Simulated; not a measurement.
## Ru (P6_3/mmc, 2 atoms in the cell): free strain along c against strain, fitted and tested on a withheld row

System: Ru (P6_3/mmc, 2 atoms in the cell), 2 Ru in the cell. From the study “Ru (P6_3/mmc, 2 atoms in the cell) under biaxial strain in the (0001) plane, that of a and b”.

Method: DFT LDA, scalar-relativistic, plane waves, PAW; PAW set soft_1. Settings shared by all rows: cutoff 420 eV. The PAW files were made for PBE; the program adapts parts of them to the functional of the run, but their partial waves stay those of PBE, an approximation that was not tested in this session. Only the zone centre was solved, so an instability at another wavevector cannot show here.

Stress is positive in compression; energies are extrapolated to zero smearing, and E0 is that at rest; the edges not held and the atoms are relaxed in each cell; all runs use 18×18×12 k points and Methfessel-Paxton smearing of 0.2 eV.

The table, with one value held back:

| strain (%) | free strain along c (%) |
| --- | --- |
| -4 | 2.288 |
| -3 | 1.726 |
| -2 | 1.150 |
| -1 | 0.570 |
| 0 | 0.000 |
| 1 | -0.565 |
| 2 | -1.139 |
| 3 | -1.719 |
| 4 | ? |

Q: Fit the rows given and predict the free strain along c at strain = 4 %.

**Law.** A free edge answers a strain in proportion at first, so a cubic holds the ratio and its change. In symbols, y = c0 + c1 x + c2 x² + c3 x³, both in %, with free strain along c in %.

**Fit.** Least squares on 8 rows gives c0 = 0.0037749, c1 = -0.5725, c2 = -2.4242e-4 and c3 = -2.2727e-5.

| strain (%) | computed | fit | computed − fit |
| --- | --- | --- | --- |
| -4 | 2.288 | 2.2914 | -0.0034 |
| -3 | 1.726 | 1.7197 | 0.0063 |
| -2 | 1.150 | 1.1480 | 0.0020 |
| -1 | 0.570 | 0.5761 | -0.0061 |
| 0 | 0.000 | 0.0038 | -0.0038 |
| 1 | -0.565 | -0.5690 | 0.0040 |
| 2 | -1.139 | -1.1424 | 0.0034 |
| 3 | -1.719 | -1.7165 | -0.0025 |

At zero strain the ratio is −c1 = 0.573, the biaxial relaxation ratio of this plane.

**Prediction.** At strain = 4 % the law predicts -2.2916 %. The computed value is -2.291 %, within one unit of its last digit of the prediction. The row lies beyond the fitted rows, so this is an extrapolation. The miss is of the size of the rounding of the printed values.

Measured cost of this study's runs, whether or not they are used above (LDA, Ru, 2 atoms, cutoff 420 eV), all on 4 threads of Arm Neoverse V2, shared host:

| run | k-mesh | runs | wall time |
| --- | --- | --- | --- |
| cell relaxation | 9×9×6 | 1 | 1.7 s |
| cell relaxation | 18×18×10 | 1 | 5.2 s |
| cell relaxation | 18×18×12 | 9 | 5 to 9.8 s each |
| DFPT phonons | 18×18×12 | 9 | 19 to 22 s each |

[Hosts, paths, dates, database ids (printed as entryN), source tags and the programs' standing remarks are cut or masked in the printed files.]
